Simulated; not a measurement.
# Screening in BN (Qingsongite)

How strongly does BN (Qingsongite) screen? Routes: perturbation theory, a sum over states and the RPA step of G0W0.

Main program and level: unnamed code; linear response on PBE, plane waves, PAW.

## Step 1: The starting structure

The structure is cubic, space group F-43m (No. 216). The conventional cell has a = 3.615 Å, b = 3.615 Å, c = 3.615 Å, α = 90.00°, β = 90.00°, γ = 90.00°. Nearest to B lie 4 N at 1.57 Å. Nearest to N lie 4 B at 1.57 Å. Farther neighbours and most contacts between anions are not listed.

Structure file:

```cif
data_structure
_symmetry_space_group_name_H-M 'F-43m'
_symmetry_Int_Tables_number 216
_cell_length_a 3.6150
_cell_length_b 3.6150
_cell_length_c 3.6150
_cell_angle_alpha 90.000
_cell_angle_beta 90.000
_cell_angle_gamma 90.000
_cell_volume 47.24
loop_
_atom_site_label
_atom_site_type_symbol
_atom_site_symmetry_multiplicity
_atom_site_Wyckoff_symbol
_atom_site_fract_x
_atom_site_fract_y
_atom_site_fract_z
_atom_site_occupancy
B1 B 4 a 0.00000 0.00000 0.00000 1
N1 N 4 d 0.25000 0.25000 0.75000 1
```

The cell and positions come from the Crystallography Open Database and are kept as given unless a step says otherwise.

## Step 2: Response to a homogeneous field

ε∞ sets how strongly the crystal screens. Perturbation theory gives it with local fields and without a sum over empty bands.

This step: dielectric response by perturbation theory, PBE, plane waves, PAW; PAW set soft_1.

The input, input.yaml:

```yaml
crystal:
  lattice:
    - [0.0, 1.8075, 1.8075]
    - [1.8075, 0.0, 1.8075]
    - [1.8075, 1.8075, 0.0]
  atoms:
    - { symbol: B, position: [0.0, 0.0, 0.0] }
    - { symbol: "N", position: [0.25, 0.25, 0.25] }
kpoints:
  mp_grid: { grid: [10, 10, 10] }
hamiltonian:
  xc: pbe
  pseudopotentials: { kind: paw, paw: { folder: soft_1 } }
scf:
  occupations: { method: fixed }
dielectric: {}
```

On the command line:

```console
$ dft run input.yaml --threads 3 --pin off --max-ram 92160MiB --backend cuda --events-out ev --progress --plain --runs-dir out --devices 1 --max-vram 13GiB
```

Numbers of over 12 decimals in the logs are rounded to 6 here.

The log of the run:

```text
GPUs: using 1 of 1 available (devices: 1).
Engine: dft, x86_64-unknown-linux-gnu
Pseudopotentials: kind: paw
Pseudopotential: B, paw, valence charge 3, recommended cutoff 420 eV (normal), soft_1/B.paw
Pseudopotential: N, paw, valence charge 5, recommended cutoff 420 eV (normal), soft_1/N.paw
Functional definition: PBE
  parameter kappa = 0.804
  parameter beta = 0.066725
  exchange = pbe_x(kappa = kappa, mu = beta*pi^2/3)
  correlation = pbe_c(beta = beta)
device memory: the entry about to start is reckoned to put 1.0 GiB on a device that reports 49.2 GiB free (of which the cap on the GPU budget leaves the run 13.0 GiB)
GPU FFT provider: cuFFT
GPU libraries: cuBLAS 13.8.2, cuFFT 12.4.0, cuSOLVER 12.3.4
Crystal: 2 atoms, lattice volume = 11.810 Å³
Basis set: ecut = 420 eV, 259 PW (Γ), exchange–correlation on 36×36×36 points (8 copies of the dense FFT grid, shifted against one another)
Bands: 8, of which v1, the nominal top of the filled ones, is band 4 counted from 1 (3 counted from 0)
Symmetry: 24 space group operations
k-points: 171 of 1000 (irreducible under 4 space group operations, time reversal used)
Non-local potential: B, projectors of the file, l = 0: 2, l = 1: 2, l = 2: 1
Non-local potential: N, projectors of the file, l = 0: 2, l = 1: 2, l = 2: 1
PAW form: soft (Blöchl's): semilocal exchange-correlation on the pseudo side does not see the compensation charge
PAW one-centre angular grid: B, 110 points (default); XC on 64 Gauss nodes
PAW one-centre angular grid: N, 110 points (default); XC on 64 Gauss nodes
Initial density: superposition of atomic densities (chi_scale 0.1, normalization cell, long waves kept (reshape's long-wave potential 0.00 eV rms))
Initial wavefunctions: pseudopotential atomic-orbital guess
GPU buffer pool allocated for 5832 grid points (all kernels)
GPU transforms: local potential and band sums: pruned to the plane-wave sphere, on 18×18×18
Functional: x = pbe(κ = 0.804, μ = 0.219515), c = pbe(β = 0.066725)
SCF iter   1: F=—  HF=-542.931746 eV  |F-HF|=—  |Δ(HF+E_count)|=         —  Δρ=1.45e-1  dr2=2.02e0  ethr=3.10e-3  ⟨swp⟩=4.0  Hψ=8116  notcnv=0  defer=292
preconditioner: auto → none  [insulator: Δε(μ)=5.735 eV  Ē_g=20.324 eV  n_scr=0 (ndim 8)  ℏωp=30.6 eV  f_vac=0.000  ε∞_Penn≈3.3]
SCF iter   2: F=—  HF=-542.334066 eV  |F-HF|=—  |Δ(HF+E_count)|=   5.98e-1  Δρ=6.42e-2  dr2=2.66e-1  ethr=3.10e-3  ⟨swp⟩=2.0  Hψ=4018  notcnv=0  defer=41
SCF iter   3: F=—  HF=-542.282417 eV  |F-HF|=—  |Δ(HF+E_count)|=   5.16e-2  Δρ=2.32e-2  dr2=3.80e-2  ethr=3.10e-3  ⟨swp⟩=3.0  Hψ=2257  notcnv=0  defer=290
SCF iter   4: F=—  HF=-542.279126 eV  |F-HF|=—  |Δ(HF+E_count)|=   3.29e-3  Δρ=2.99e-3  dr2=3.72e-4  ethr=4.74e-4  ⟨swp⟩=3.0  Hψ=2407  notcnv=0  defer=329
SCF iter   5: F=—  HF=-542.279268 eV  |F-HF|=—  |Δ(HF+E_count)|=   1.42e-4  Δρ=2.81e-4  dr2=4.52e-6  ethr=4.65e-6  ⟨swp⟩=3.0  Hψ=2278  notcnv=0  defer=329
SCF iter   6: F=—  HF=-542.279255 eV  |F-HF|=—  |Δ(HF+E_count)|=   1.33e-5  Δρ=1.91e-5  dr2=1.05e-8  ethr=5.65e-8  ⟨swp⟩=2.7  Hψ=2117  notcnv=0
SCF iter   7: F=—  HF=-542.279262 eV  |F-HF|=—  |Δ(HF+E_count)|=   7.66e-6  Δρ=2.46e-6  dr2=5.88e-10  ethr=1.31e-10  ⟨swp⟩=2.0  Hψ=2045  notcnv=0
SCF iter   8: F=-542.279262 eV  HF=-542.279262 eV  |F-HF|=5.68e-13  |Δ(HF+E_count)|=  1.37e-10  Δρ=1.15e-7  dr2=8.17e-13  ethr=1.25e-12  ⟨swp⟩=3.0  Hψ=4816  notcnv=0
SCF 1 converged in 8 iterations: F = -542.279262 eV  dr2 = 8.17e-13
  greatest PAW one-centre occupation: 0.789 electrons in one spin orbital (limit 2), on the N atom at site 1 (counted from 0), in its partial waves of l = 0
the response reads at least the filled bands of the reference SCF and the lowest empty band at each k-point, and that SCF's band table does not vouch for those bands. The notice of the band table in this run's record says why
device memory: the entry about to start is reckoned to put 0.2 GiB on a device that reports 48.9 GiB free (of which the cap on the GPU budget leaves the run 13.0 GiB)
NSCF: frozen V_eff on 1 k-points
device memory: the entry about to start is reckoned to put 0.2 GiB on a device that reports 49.0 GiB free (of which the cap on the GPU budget leaves the run 13.0 GiB)
NSCF: frozen V_eff on 1 k-points
device memory: the entry about to start is reckoned to put 0.1 GiB on a device that reports 49.0 GiB free (of which the cap on the GPU budget leaves the run 13.0 GiB)
device memory: the entry about to start is reckoned to put 0.6 GiB on a device that reports 48.9 GiB free (of which the cap on the GPU budget leaves the run 13.0 GiB)
DFPT response loops at Γ: preconditioner auto → none (the input reference at scf.mixing.eps_inf says where Resta's filter doesn't serve); β = 0.50; Broyden in place of MSR1
── the response to a field inside a basis, on 10×10×10 k-points: an SCF that follows is theirs, and a resumed run solves both again ──
device memory: the entry about to start is reckoned to put 0.1 GiB on a device that reports 53.4 GiB free (of which the cap on the GPU budget leaves the run 13.0 GiB)
GPU FFT provider: cuFFT
GPU libraries: cuBLAS 13.8.2, cuFFT 12.4.0, cuSOLVER 12.3.4
Bands: 5, of which v1, the nominal top of the filled ones, is band 4 counted from 1 (3 counted from 0)
k-points: 110 of 1000 (irreducible under 6 space group operations, time reversal used)
Initial density: handed on by an earlier stage of this run
Initial wavefunctions: pseudopotential atomic-orbital guess (no wavefunctions were taken with the density)
GPU buffer pool allocated for 5832 grid points (all kernels)
GPU transforms: band sums: pruned to the plane-wave sphere, on 18×18×18
Eigensolver: Dense (110 Hₖ)
SCF iter   1: F=—  HF=-542.281567 eV  |F-HF|=—  |Δ(HF+E_count)|=         —  Δρ=4.93e-4  dr2=3.44e-6  ethr=1.00e-1
preconditioner: auto → none  [insulator: Δε(μ)=4.749 eV  Ē_g=16.409 eV  n_scr=0 (ndim 8)  ℏωp=30.6 eV  f_vac=0.000  ε∞_Penn≈4.5]
SCF iter   2: F=—  HF=-542.281573 eV  |F-HF|=—  |Δ(HF+E_count)|=   5.98e-6  Δρ=2.43e-4  dr2=8.68e-7  ethr=4.30e-8
SCF iter   3: F=—  HF=-542.281576 eV  |F-HF|=—  |Δ(HF+E_count)|=   2.29e-6  Δρ=6.32e-5  dr2=2.54e-7  ethr=1.08e-8
SCF iter   4: F=-542.281576 eV  HF=-542.281576 eV  |F-HF|=9.68e-10  |Δ(HF+E_count)|=   2.15e-8  Δρ=7.75e-6  dr2=2.10e-9  ethr=3.17e-9
SCF 1 converged in 4 iterations: F = -542.281576 eV  dr2 = 2.10e-9
device memory: the entry about to start is reckoned to put 0.1 GiB on a device that reports 53.4 GiB free (of which the cap on the GPU budget leaves the run 13.0 GiB)
device memory: the entry about to start is reckoned to put 0.2 GiB on a device that reports 53.4 GiB free (of which the cap on the GPU budget leaves the run 13.0 GiB)
DFPT response loops at Γ: mixed as the last ones told, above
SCF converged after 8 iterations
Free energy (F): -542.279262 eV
Harris-Foulkes:  -542.279262 eV  (|F-HF|=5.68e-13)
Internal energy: -542.279262 eV  (E = F + TS)
E sigma→0 (E₀):  -542.279262 eV
Fermi energy:    11.169489 eV
--- Per-component energies (eV) ---
  E_band       = 26.360559
  E_kinetic    = 183.639526
  E_local      = -158.844921  (includes V_loc(G=0)·N_el)
  E_nonlocal   = 42.176405
  E_hartree    = 49.027043
  E_xc         = -93.224975
  E_vxc        = -115.286180  (∫ρ·V_xc dr)
  E_paw        = -206.668665  (= ΣΔE_a)
  E_vpaw       = -23.379321  (= ΣTr[D̂ρ^β])
  E_aug_tail   = 0.000975  (compensation charges beyond the density's cutoff)
  E_ewald      = -358.384650
  E_smearing   = -0.000000  (= −TS)
  E_closure    = -0.000000  (closes the sum)
  Σ components = -542.279262   (vs F -542.279262, Δ=0.00e0)
--- Band table (eV; the first three rows and the last of 171) ---
  k-point 0: bands = ["-9.0632", "11.1695", "11.1695", "11.1695", "19.9949", "19.9949", "19.9949", "21.4911"]
  k-point 1: bands = ["-8.8199", "9.9003", "10.9157", "10.9157", "20.2627", "20.3785", "20.3785", "22.2910"]
  k-point 2: bands = ["-8.1037", "7.1852", "10.3447", "10.3447", "20.6300", "21.1733", "21.1733", "23.9615"]
  k-point 170: bands = ["-3.3881", "2.9118", "4.3755", "5.7671", "20.7099", "23.6114", "25.9705", "26.8520"]
--- Dielectric response (ions clamped): 3 representative field directions + reference, inside a basis on a mesh of 1000 k-points (Σ response iterations 15) ---
  ε∞ (high-frequency dielectric tensor):
        4.607479    -0.000000     0.000000
       -0.000000     4.607479     0.000000
        0.000000     0.000000     4.607479
  Born effective charges Z* (e; rows j = field, columns β = displacement):
    site 0:
         1.91017    0.00000   -0.00000
         0.00000    1.91017    0.00000
        -0.00000    0.00000    1.91017
    site 1:
        -1.91017   -0.00000    0.00000
        -0.00000   -1.91017   -0.00000
         0.00000   -0.00000   -1.91017
  Z* charge neutrality: 1.502e-4 e pre-enforcement
  solved inside a basis spanned on kpoints, on 10×10×10 k-points, its susceptibility summed on 14×14×14: ε∞ is read to err by 1.1e-2, Z* by 6.2e-3 e (field_mesh: kpoints solves on kpoints); Z* is corrected for what the basis lacks
```

The job ended after 22 s (1 × NVIDIA H100 80GB HBM3 (shared by 6 runs) with 3 threads of AMD EPYC 7R13 (Zen 3), shared host; peak memory 0.98 GiB).

Numbers from this step:

* stated error of ε∞: 0.011

One over ε∞ averages 0.22, near the quarter of exact exchange in PBE0.

High-frequency dielectric tensor:

```
4.61 0.00 0.00
0.00 4.61 0.00
0.00 0.00 4.61
```

Born effective charge (e), principal values of the symmetric part by kind of site:

```tsv
atom	atoms with these values	low	middle	high	mean
B1	1	1.91	1.91	1.91	1.91
N2	1	-1.91	-1.91	-1.91	-1.91
```

In full for B1:

```
1.91 0.00 0.00
0.00 1.91 0.00
0.00 0.00 1.91
```

## Step 3: Independent-particle spectrum

The independent-particle spectrum shows where the oscillator strength lies, before excitons and local fields.

This step: independent-particle optics on PBE, plane waves, PAW; PAW set soft_1.

input.yaml, as its differences from that of step 2:

```diff
@@ -15,2 +15,4 @@
   occupations: { method: fixed }
-dielectric: {}
+  n_extra_bands: 12
+output:
+  optics: { e_range: [0, 25], de: 0.1, sigma: 0.2 }
```

The log of the run:

```text
[...]
GPUs: using 1 of 1 available (devices: 1).
[...]
GPU FFT provider: cuFFT
GPU libraries: cuBLAS 13.8.2, cuFFT 12.4.0, cuSOLVER 12.3.4
Crystal: 2 atoms, lattice volume = 11.810 Å³
Basis set: ecut = 420 eV, 259 PW (Γ)
Bands: 16, of which v1, the nominal top of the filled ones, is band 4 counted from 1 (3 counted from 0)
[... 1 set-up line as in the run before ...]
[...]
k-points: 47 of 1000 (time reversal used)
[...]
GPU buffer pool allocated for 5832 grid points (all kernels)
[...]
SCF iter   1: F=—  HF=-542.931779 eV  |F-HF|=—  |Δ(HF+E_count)|=         —  Δρ=1.45e-1  dr2=2.02e0  ethr=3.10e-3  ⟨swp⟩=4.0  Hψ=3143  notcnv=0  defer=449
[...]
SCF iter   8: F=-542.279258 eV  HF=-542.279258 eV  |F-HF|=1.48e-12  |Δ(HF+E_count)|=  1.66e-10  Δρ=1.97e-7  dr2=2.84e-12  ethr=1.00e-12  ⟨swp⟩=6.0  Hψ=4047  notcnv=0
SCF 1 converged in 8 iterations: F = -542.279258 eV  dr2 = 2.84e-12
[...]
Optics k sum: 0 of 47 k-points
Optics k sum: 3 of 47 k-points
[...]
Optics k sum: 47 of 47 k-points
[...]
SCF converged after 8 iterations
Free energy (F): -542.279258 eV
[...]
Internal energy: -542.279258 eV  (E = F + TS)
E sigma→0 (E₀):  -542.279258 eV
Fermi energy:    11.169488 eV
[...]
--- Band table (eV; the first three rows and the last of 47) ---
  k-point 0: bands = [-9.0632, 11.1695, 11.1695, 11.1695, 19.9949, 19.9949, 19.9949, 21.4911, ... 8 higher]
  k-point 1: bands = [-8.8199, 9.9003, 10.9157, 10.9157, 20.2627, 20.3785, 20.3785, 22.2910, ... 8 higher]
  k-point 2: bands = [-8.1037, 7.1852, 10.3447, 10.3447, 20.6300, 21.1733, 21.1733, 23.9615, ... 8 higher]
  k-point 46: bands = [-3.1991, 3.2667, 4.5866, 4.8001, 19.9374, 24.1890, 25.2856, 27.1924, ... 8 higher]
```

It took 10 s on 1 × NVIDIA H100 80GB HBM3 (shared by 6 runs) with 3 threads; peak memory 0.92 GiB; 8.4 s of CPU time.

Numbers from this step:

* ε∞ without local fields (xx, yy, zz): 4.709, 4.709, 4.709
* electrons in the f-sum (xx, yy, zz): 6.898, 6.898, 6.898
* bands in the explicit sum (the static value is completed to all bands): 16

The sum gives ε∞ = 4.71 without local fields.

Independent particles, no local fields, Gaussian width 0.2 eV. ε₂, xx=yy=zz against photon energy; read off at these points:

```tsv
photon energy (eV)	ε₂, xx=yy=zz
8	0
9	1.68
10	8.01
11	10.2
12	17.7
13	8.60
14	5.62
15	5.74
16	3.86
17	2.70
18	1.94
19	1.39
20	1.03
21	1.17
22	1.10
23	1.14
24	0.788
25	0.846
```

Independent particles, no local fields, Gaussian width 0.2 eV. Loss function, xx=yy=zz against photon energy; read off at these points:

```tsv
photon energy (eV)	loss function, xx=yy=zz
8.00	0
8.50	1.4e-4
9.00	0.0124
9.50	0.0247
10.00	0.0448
10.50	0.0514
11.00	0.0532
11.50	0.0539
12.00	0.0551
12.50	0.0725
13.00	0.0983
13.50	0.126
14.00	0.163
14.50	0.137
15.00	0.138
15.50	0.147
16.00	0.162
16.50	0.177
17.00	0.198
17.50	0.215
18.00	0.228
18.50	0.262
19.00	0.302
19.50	0.359
20.00	0.449
20.50	0.655
21.00	0.639
21.50	0.685
22.00	0.739
22.50	0.745
23.00	0.697
23.50	0.719
24.00	0.909
24.40	1.05
24.50	1.03
25.00	0.935
```

Independent particles, no local fields, Gaussian width 0.2 eV. ε₁, xx=yy=zz against photon energy:

photon energy (eV), ε₁, xx=yy=zz and a bar from the least value:
```
        0        4.7 #################
        1        4.7 #################
        2        4.8 #################
        3        4.9 #################
        4        5.1 #################
        5        5.4 ##################
        6        5.9 ###################
        7        6.6 ####################
        8        7.9 #######################
        9       11.5 ##############################
       10       10.7 ############################
       11        9.4 ##########################
       12        3.0 #############
       13       -3.7 
       14       -1.7 ####
       15       -3.0 #
       16       -3.0 #
       17       -2.5 ##
       18       -2.2 ###
       19       -1.6 ####
       20       -1.1 #####
       21       -0.7 ######
       22       -0.5 ######
       23       -0.6 ######
       24       -0.5 ######
       25       -0.4 ######
```

## Step 4: RPA screening from the G0W0 run

Now the one-shot GW correction: screening in the RPA, then the self-energy of the levels asked for. This step takes PAW set soft_1 files.

This step: G0W0 on PBE, plane waves, PAW; PAW set soft_1.

input.yaml, the sections that differ from step 3:

```yaml
kpoints:
  mp_grid: { grid: [8, 8, 8] }
scf:
  occupations: { method: fixed }
gw:
  n_empty_bands: 75
  ecut_chi: 200.0
  qp_bands: [v2, c2]
  qp_kpoints: band_edges
  screening: { model: contour_deformation }
# crystal, hamiltonian: as in step 3
# output: removed
```

The log of the run:

```text
GPUs: using 1 of 1 available (devices: 1).
[...]
GPU FFT provider: cuFFT
GPU libraries: cuBLAS 13.8.2, cuFFT 12.4.0, cuSOLVER 12.3.4
Crystal: 2 atoms, lattice volume = 11.810 Å³
Basis set: ecut = 420 eV, 259 PW (Γ)
Bands: 8, of which v1, the nominal top of the filled ones, is band 4 counted from 1 (3 counted from 0)
[... 1 set-up line as in the run before ...]
[...]
k-points: 29 of 512 (time reversal used)
[...]
1     6     20.5650    -8.0587    -5.6574   -14.9582  0.8351    21.8148    21.8072  root
[...]
23     3      6.3444   -22.6411     3.8090   -17.3688  0.8077     4.8669     4.8811  root
    23     4      7.7197   -22.0573     3.3118   -17.4346  0.8159     6.3993     6.4088  root
    23     5     20.7661    -7.9987    -5.4851   -14.4877  0.8370    21.7750    21.7700  root
    23     6     22.3428    -8.4695    -6.0344   -15.6212  0.8269    23.4674    23.4600  root
[key lines of the parts left out:]
SCF converged after 6 iterations
Free energy (F): -542.279054 eV
Fermi energy:    11.169687 eV
```

Run time: 26 s. Hardware: 1 × NVIDIA H100 80GB HBM3 (shared by 6 runs) with 3 threads; peak memory 0.97 GiB; 28 s of CPU time.

This step gave:

```yaml
bands_summed: 79
rpa_eps_infinity_on_this_mesh_eigenvalues: 4.384, 4.384, 4.384
plane_waves_in_the_screening_matrix: 65
g0w0_gap_on_the_mesh: 6.097 eV
k_of_the_valence_top: 0, 0, 0
k_of_the_conduction_bottom: 0, -0.5, -0.5
starting_gap_on_the_mesh: 4.466 eV
least_direct_g0w0_gap_on_the_computed_points: 11.04 eV
```

The gap on the mesh goes from 4.47 eV to 6.10 eV, a correction of +1.63 eV. Between the two edge states, bare exchange in place of the xc potential would open the gap by 8.81 eV, and correlation takes back 7.17 eV.

Mean over the mesh in bins of 0.25 1/Å. Static inverse dielectric function, diagonal against length of q+G:

```tsv
length of q+G (Å⁻¹)	static inverse dielectric function, diagonal
0.50	0.261
0.75	0.294
0.99	0.336
1.26	0.384
1.51	0.432
1.73	0.475
1.97	0.522
2.24	0.572
2.50	0.618
2.75	0.659
3.00	0.698
3.24	0.731
3.50	0.764
3.76	0.794
4.01	0.818
4.26	0.840
4.51	0.859
4.75	0.877
5.00	0.894
5.27	0.910
5.51	0.923
5.76	0.936
6.00	0.947
6.25	0.956
6.50	0.964
6.75	0.971
7.00	0.976
7.18	0.980
```

## Step 5: The values together

Times are wall times on 1 × NVIDIA H100 80GB HBM3 (shared by 6 runs) with 3 threads of AMD EPYC 7R13 (Zen 3), shared host, good to a factor of about two.

```tsv
method	mesh	ε∞, low	middle	high	mean	time
perturbation theory (local fields and xc kernel)	10×10×10 (response on 1000 points)	4.61	4.61	4.61	4.61	22 s
sum over states (no local fields)	10×10×10	4.71	4.71	4.71	4.71	10 s
RPA with local fields, on the GW mesh	8×8×8	4.38	4.38	4.38	4.38	26 s
```

## Step 6: What came out

* perturbation theory (local fields and xc kernel): 4.61, 4.61, 4.61
* sum over states (no local fields): 4.71, 4.71, 4.71
* RPA with local fields, on the GW mesh: 4.38, 4.38, 4.38

Mean Born effective charge: B1 1.91, N2 -1.91 e. The ε₂, xx=yy=zz has its highest peak at 12 eV. The loss function, xx=yy=zz has its highest peak at 24.4 eV. The sum without local fields gives 4.71 in the mean against 4.61 by perturbation theory; local fields lower ε∞ and the xc kernel gives part of it back, though the sum also carries the error of its own mesh. The RPA values on the 8×8×8 mesh average 0.95 times those of perturbation theory (means 4.38 and 4.61). Without the xc kernel RPA should lie a little lower, as the mean does. PBE usually puts the gap too low, which tends to raise ε∞. Ions are clamped, so the lattice part of the static constant is not in these numbers.

[Paths, hosts, dates, memory and timing lines, banners, echoed tables and standing remarks are left out of the program output.]

[Logs are printed without paths, hosts, clocks, repeated set-up lines and the standing remarks that a program may print on its own settings, such as how far it seeks lower states.]

[Runs of the session that timed out or met a known fault of the program may be left out.]

[Cells called generated may have been cut or substituted from an entry of the Crystallography Open Database or the Materials Project.]

[Hosts, paths, dates, database ids (printed as entryN), source tags and the programs' standing remarks are cut or masked in the printed files.]
